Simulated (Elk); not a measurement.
# Does BaFeO3 carry moments in Elk?, part 2 of 3

Wanted: the moments of BaFeO3 and the energy gained by spin polarisation.

Elk 11.2.3 (patched build); PBE; all-electron APW+lo, Dirac cores, scalar-relativistic bands.

So far. Step 2 (Start 1: ferro +): After 21 cycles the largest moment stands at 3.16 μB.

The database entry behind the starting cell differs from later determinations by our own check (an axis about 1.3 % long against later determinations), so it need not match the best structure at ambient conditions.

### Step 3. Order 2, typed as no spin polarisation

This run holds no moments, which gives a state to set the others against.

elk.in reads:

```
tasks
  0

xctype
  20

epsengy
  1e-05

maxscl
  100

rgkmax
  7.0

nempty
  12

swidth
  0.003

lmaxi
  3

sppath
  './'

avec
  7.59669902100 0.00000000000 0.00000000000
  0.00000000000 7.59669902100 0.00000000000
  0.00000000000 0.00000000000 7.59669902100

atoms
  3
  'Ba.in'
  1
  0.0000000000 0.0000000000 0.0000000000   0.000000 0.000000 0.000000
  'Fe.in'
  1
  0.5000000000 0.5000000000 0.5000000000   0.000000 0.000000 0.000000
  'O.in'
  3
  0.5000000000 0.5000000000 0.0000000000   0.000000 0.000000 0.000000
  0.0000000000 0.5000000000 0.5000000000   0.000000 0.000000 0.000000
  0.5000000000 0.0000000000 0.5000000000   0.000000 0.000000 0.000000

ngridk
  6 6 6
```

On the command line:

```sh
> OMP_NUM_THREADS=4 elk
```

Numbers of over 12 decimals in the logs are rounded to 6 here.

The program printed:

```text
┌─────────────────────────┐
│ Elk code version 11.2.3 │
└─────────────────────────┘

All units are atomic (Hartree, Bohr, etc.)

┌─────────────────────────────────────────────────┐
│ Ground-state run starting from atomic densities │
└─────────────────────────────────────────────────┘

Lattice vectors :
   7.596699021       0.000000000       0.000000000
   0.000000000       7.596699021       0.000000000
   0.000000000       0.000000000       7.596699021

Species : 1 (Ba)
 parameters loaded from : Ba.in
 name : barium
 nuclear charge    :   -56.00000000
 electronic charge :    56.00000000
 atomic mass :    250331.8071
 muffin-tin radius :    2.800000000
 number of radial points in muffin-tin :   1393
 inner part over the whole radius :   0.9950032293E-02
 number on inner part of muffin-tin    :    996
 approximate nuclear radius :   0.9171481901E-04
 number of mesh points to nuclear radius :    504
 atomic positions (lattice), magnetic fields (Cartesian) :
  1 :   0.00000000  0.00000000  0.00000000    0.00000000  0.00000000  0.00000000

Species : 2 (Fe)
 parameters loaded from : Fe.in
 name : iron
 nuclear charge    :   -26.00000000
 electronic charge :    26.00000000
 atomic mass :    101799.2075
 muffin-tin radius :    2.141914006
 number of radial points in muffin-tin :    993
 inner part over the whole radius :   0.9919286542E-02
 number on inner part of muffin-tin    :    698
 approximate nuclear radius :   0.7160107270E-04
 number of mesh points to nuclear radius :    334
 atomic positions (lattice), magnetic fields (Cartesian) :
  1 :   0.50000000  0.50000000  0.50000000    0.00000000  0.00000000  0.00000000

Species : 3 (O)
 parameters loaded from : O.in
 name : oxygen
 nuclear charge    :   -8.000000000
 electronic charge :    8.000000000
 atomic mass :    29165.12205
 muffin-tin radius :    1.606435505
 number of radial points in muffin-tin :    593
 inner part over the whole radius :   0.9821042156E-02
 number on inner part of muffin-tin    :    406
 approximate nuclear radius :   0.5115538663E-04
 number of mesh points to nuclear radius :    174
 atomic positions (lattice), magnetic fields (Cartesian) :
  1 :   0.50000000  0.50000000  0.00000000    0.00000000  0.00000000  0.00000000
  2 :   0.00000000  0.50000000  0.50000000    0.00000000  0.00000000  0.00000000
  3 :   0.50000000  0.00000000  0.50000000    0.00000000  0.00000000  0.00000000

Total number of atoms per unit cell :    5
Total muffin-tin volume :    185.2095994
 ratio of muffin-tin to unit cell volume :   0.4224630518

Spin treatment :
 spin-unpolarised

Number of Bravais lattice symmetries :   48
Number of crystal symmetries         :   48
Crystal has inversion symmetry
Real symmetric eigensolver will be used

k-point grid :      6     6     6
k-point offset :    0.000000000       0.000000000       0.000000000
k-point set is reduced with full crystal symmetry group
Total number of k-points :       20

Muffin-tin radius times maximum |G+k| :    7.000000000
 using average radius
Maximum |G+k| for APW functions       :    3.585617181
Maximum (1/2)|G+k|²                   :    6.428325284
Maximum |G| for potential and density :    12.00000000
Constant for pseudocharge density :    8
 order of it for each species :   15  15  15
 order of it for pair densities of each species (exact exchange by exxq0 0: 15) :   15  12   5
Radial integration step length :    1

G-vector grid sizes :     30    30    30
Number of G-vectors :    12893

Maximum angular momentum used for
 APW functions            :    8
 outer part of muffin-tin :    6
 inner part of muffin-tin :    3

Number of empty states         :     60
Total number of valence states :     88
Total number of core states    :     52

Third-order local-orbitals added for an l without core states : T
Total number of local-orbitals :     65

Exchange-correlation functional :     20     0     0
 Perdew-Burke-Ernzerhof, Phys. Rev. Lett. 77, 3865 (1996)
 gradient requirement :    1
 generalised gradient approximation (GGA)

Smearing type :    3
 Fermi-Dirac
Smearing width :   0.3000000000E-02
Effective electronic temperature (K) :    947.3250744

Mixing type :    3
 Broyden mixing, J. Phys. A: Math. Gen. 17, L317 (1984)

Kohn-Sham potential initialised from atomic data

┌──────────────────────────────┐
│ Self-consistent loop started │
└──────────────────────────────┘

┌─────────────────┐
│ Loop number : 1 │
└─────────────────┘

Energies :
 Fermi                       :     0.139647
 sum of occupied eigenvalues :     -5867.6047847837
 electron kinetic            :      10195.983042486
 core electron kinetic       :      9748.6376311516
 Coulomb                     :     -19554.941976467
 Coulomb potential           :     -15703.708232526
 nuclear-nuclear             :     -1027.0915150280
 electron-nuclear            :     -21372.849178832
 Hartree                     :      2844.9987173934
 Madelung                    :     -11703.087860204
 xc potential                :     -359.87959474414
 exchange                    :     -274.43782530191
 correlation                 :     -5.062930
 electron entropic           :    -0.60482965714383E-02
 total energy                :     -9638.4657374025

Density of states at Fermi energy :    210.9032161
 (states/Hartree/unit cell)

Estimated indirect band gap :   0.1979838037E-02
 from k-point 10 to k-point 7
Estimated direct band gap   :   0.2168200465E-02
 at k-point 7

Charges :
 core                        :    52.00000000
 valence                     :    54.00000000
 interstitial                :    6.708371360
 muffin-tins (core leakage)
  species : 1 (Ba)
   atom 1                    :    53.61799579     (  0.5191472709E-05)
  species : 2 (Fe)
   atom 1                    :    22.85978453     ( -0.2192823700E-06)
  species : 3 (O)
   atom 1                    :    7.604616107     ( -0.1720431864E-06)
   atom 2                    :    7.604616107     ( -0.1720431864E-06)
   atom 3                    :    7.604616107     ( -0.1720431864E-06)
 total in muffin-tins        :    99.29162864
 total calculated charge     :    105.9995136
 total charge                :    106.0000000
 error                       :   0.4864212189E-03

[... earlier loops left out ...]

┌──────────────────┐
│ Loop number : 18 │
└──────────────────┘

Energies :
 Fermi                       :     0.246214
 sum of occupied eigenvalues :     -5853.3874649994
 electron kinetic            :      10203.119875042
 core electron kinetic       :      9748.0828059446
 Coulomb                     :     -19561.346383977
 Coulomb potential           :     -15692.062092941
 nuclear-nuclear             :     -1027.0915150280
 electron-nuclear            :     -21396.996910102
 Hartree                     :      2862.7420411533
 Madelung                    :     -11715.315337506
 xc potential                :     -364.44524709967
 exchange                    :     -274.69114217454
 correlation                 :     -5.088298
 electron entropic           :    -0.74495297113114E-02
 total energy                :     -9638.0133989974

Density of states at Fermi energy :    269.6300602
 (states/Hartree/unit cell)

Estimated indirect band gap :   0.4157428708E-03
 from k-point 14 to k-point 10
Estimated direct band gap   :   0.4758444660E-02
 at k-point 15

Charges :
 core                        :    52.00000000
 valence                     :    54.00000000
 interstitial                :    6.772078416
 muffin-tins (core leakage)
  species : 1 (Ba)
   atom 1                    :    53.75060734     (  0.5066762192E-05)
  species : 2 (Fe)
   atom 1                    :    24.24725608     ( -0.2192836579E-06)
  species : 3 (O)
   atom 1                    :    7.076686053     ( -0.1697789709E-06)
   atom 2                    :    7.076686053     ( -0.1697789709E-06)
   atom 3                    :    7.076686053     ( -0.1697789709E-06)
 total in muffin-tins        :    99.22792158
 total calculated charge     :    105.9997280
 total charge                :    106.0000000
 error                       :   0.2720008864E-03

┌──────────────────────────────┐
│ Self-consistent loop stopped │
└──────────────────────────────┘

Wrote STATE.OUT
```

The job ended after 26 s (4 threads of Arm Neoverse N1, shared host; peak memory 0.18 GiB).

Read from the output:

```yaml
density_of_states_at_the_fermi_level: 9.909 states/eV/cell
final_state: non-magnetic (no spin polarisation)
```

It lies 1099 meV a seeded atom over the first start.

### Step 4. An attempt with other settings

An input with a fault is tried, to see how the program answers.

elk.in reads:

```
tasks
  0

xctype
  20

reducebf
  0.6

epsengy
  1e-05

maxscl
  60

rgkmax
  7.0

nempty
  12

swidth
  0.003

lmaxi
  3

spinpol
  .true.

mixtype
  0

beta0
  0.8

sppath
  './'

avec
  7.59669902100 0.00000000000 0.00000000000
  0.00000000000 7.59669902100 0.00000000000
  0.00000000000 0.00000000000 7.59669902100

atoms
  3
  'Ba.in'
  1
  0.0000000000 0.0000000000 0.0000000000   0.000000 0.000000 0.000000
  'Fe.in'
  1
  0.5000000000 0.5000000000 0.5000000000   0.000000 0.000000 -0.300000
  'O.in'
  3
  0.5000000000 0.5000000000 0.0000000000   0.000000 0.000000 0.000000
  0.0000000000 0.5000000000 0.5000000000   0.000000 0.000000 0.000000
  0.5000000000 0.0000000000 0.5000000000   0.000000 0.000000 0.000000

ngridk
  6 6 6
```

On the command line:

```sh
> OMP_NUM_THREADS=4 elk
```

The program printed:

```text
┌─────────────────────────┐
│ Elk code version 11.2.3 │
└─────────────────────────┘

All units are atomic (Hartree, Bohr, etc.)

┌─────────────────────────────────────────────────┐
│ Ground-state run starting from atomic densities │
└─────────────────────────────────────────────────┘

Lattice vectors :
   7.596699021       0.000000000       0.000000000
   0.000000000       7.596699021       0.000000000
   0.000000000       0.000000000       7.596699021

Species : 1 (Ba)
 muffin-tin radius :    2.800000000
 atomic positions (lattice), magnetic fields (Cartesian) :
  1 :   0.00000000  0.00000000  0.00000000    0.00000000  0.00000000  0.00000000

Species : 2 (Fe)
 muffin-tin radius :    2.141914006
 atomic positions (lattice), magnetic fields (Cartesian) :
  1 :   0.50000000  0.50000000  0.50000000    0.00000000  0.00000000 -0.30000000

Species : 3 (O)
 muffin-tin radius :    1.606435505
 atomic positions (lattice), magnetic fields (Cartesian) :
  1 :   0.50000000  0.50000000  0.00000000    0.00000000  0.00000000  0.00000000
  2 :   0.00000000  0.50000000  0.50000000    0.00000000  0.00000000  0.00000000
  3 :   0.50000000  0.00000000  0.50000000    0.00000000  0.00000000  0.00000000

Total number of atoms per unit cell :    5
Total muffin-tin volume :    185.2095994
 ratio of muffin-tin to unit cell volume :   0.4224630518

Spin treatment :
 spin-polarised
 global magnetic field (Cartesian) :    0.000000000       0.000000000       0.000000000
 collinear magnetisation in z-direction

Number of Bravais lattice symmetries :   48
Number of crystal symmetries         :   48
Crystal has inversion symmetry
Real symmetric eigensolver will be used

k-point grid :      6     6     6
k-point offset :    0.000000000       0.000000000       0.000000000
k-point set is reduced with full crystal symmetry group
Total number of k-points :       20

Muffin-tin radius times maximum |G+k| :    7.000000000
 using average radius
Maximum |G+k| for APW functions       :    3.585617181
Maximum (1/2)|G+k|²                   :    6.428325284
Maximum |G| for potential and density :    12.00000000
Constant for pseudocharge density :    8
 order of it for each species :   15  15  15
 order of it for pair densities of each species (exact exchange by exxq0 0: 15) :   15  12   5
Radial integration step length :    1

G-vector grid sizes :     30    30    30
Number of G-vectors :    12893

Maximum angular momentum used for
 APW functions            :    8
 outer part of muffin-tin :    6

Number of empty states         :     60
Total number of valence states :    176
Total number of core states    :     52

Third-order local-orbitals added for an l without core states : T
Total number of local-orbitals :     65

Exchange-correlation functional :     20     0     0
 Perdew-Burke-Ernzerhof, Phys. Rev. Lett. 77, 3865 (1996)
 gradient requirement :    1
 generalised gradient approximation (GGA)

Smearing type :    3
 Fermi-Dirac
Smearing width :   0.3000000000E-02
Effective electronic temperature (K) :    947.3250744

Mixing type :    0
 Linear mixing

Kohn-Sham potential initialised from atomic data

┌──────────────────────────────┐
│ Self-consistent loop started │
└──────────────────────────────┘

[... earlier loops left out ...]

┌──────────────────┐
│ Loop number : 32 │
└──────────────────┘

[key lines of the parts left out:]
total energy                :     -9832.9655927320
```

Run time: 5 min. Hardware: 4 threads; peak memory 0.48 GiB.

The run was cut off at its time limit.

The fault put into the input: linear mixing far too strong.

After 31 loops the RMS change of the potential stands at 5e+00 Ha, and it does not fall steadily.

Taking so much of each cycle's output makes the cycles overshoot; a small step or a mixer with history is the cure.

### Step 5. Energies of the orders

These are free energies at a smearing of 0.0816 eV, so its entropy term is in the differences. They are divided by the number of seeded atoms, so that cells of unlike size compare.

Orders:

| start | final state | typed order kept | energy over the lowest (meV a seeded atom) | largest sphere moment (μB) | net moment (μB a primitive cell) | DOS at the Fermi level (states/eV a primitive cell) | mesh matched | CPU time (s) |
| --- | --- | --- | --- | --- | --- | --- | --- | --- |
| ferro + | ferromagnetic | yes | 0 | 3.163 | 3.851 | 1.269 | yes | 820.4 |
| no spin polarisation | non-magnetic | - | 1099 | 0 | 0 | 9.909 | yes | 88.81 |

[end of part 2 of 3]

[Logs and program files are shortened in this print: banners, set-up blocks, solver, clock and traceback lines can be left out without a mark of their own.]

[Logs are printed without paths, hosts, clocks, repeated set-up lines and the standing remarks that a program may print on its own settings, such as how far it seeks lower states.]

[Hosts, paths, dates, database ids (printed as entryN), source tags and the programs' standing remarks are cut or masked in the printed files.]

[Where a cell is said to come from a database of computed structures, the database is the Materials Project.]
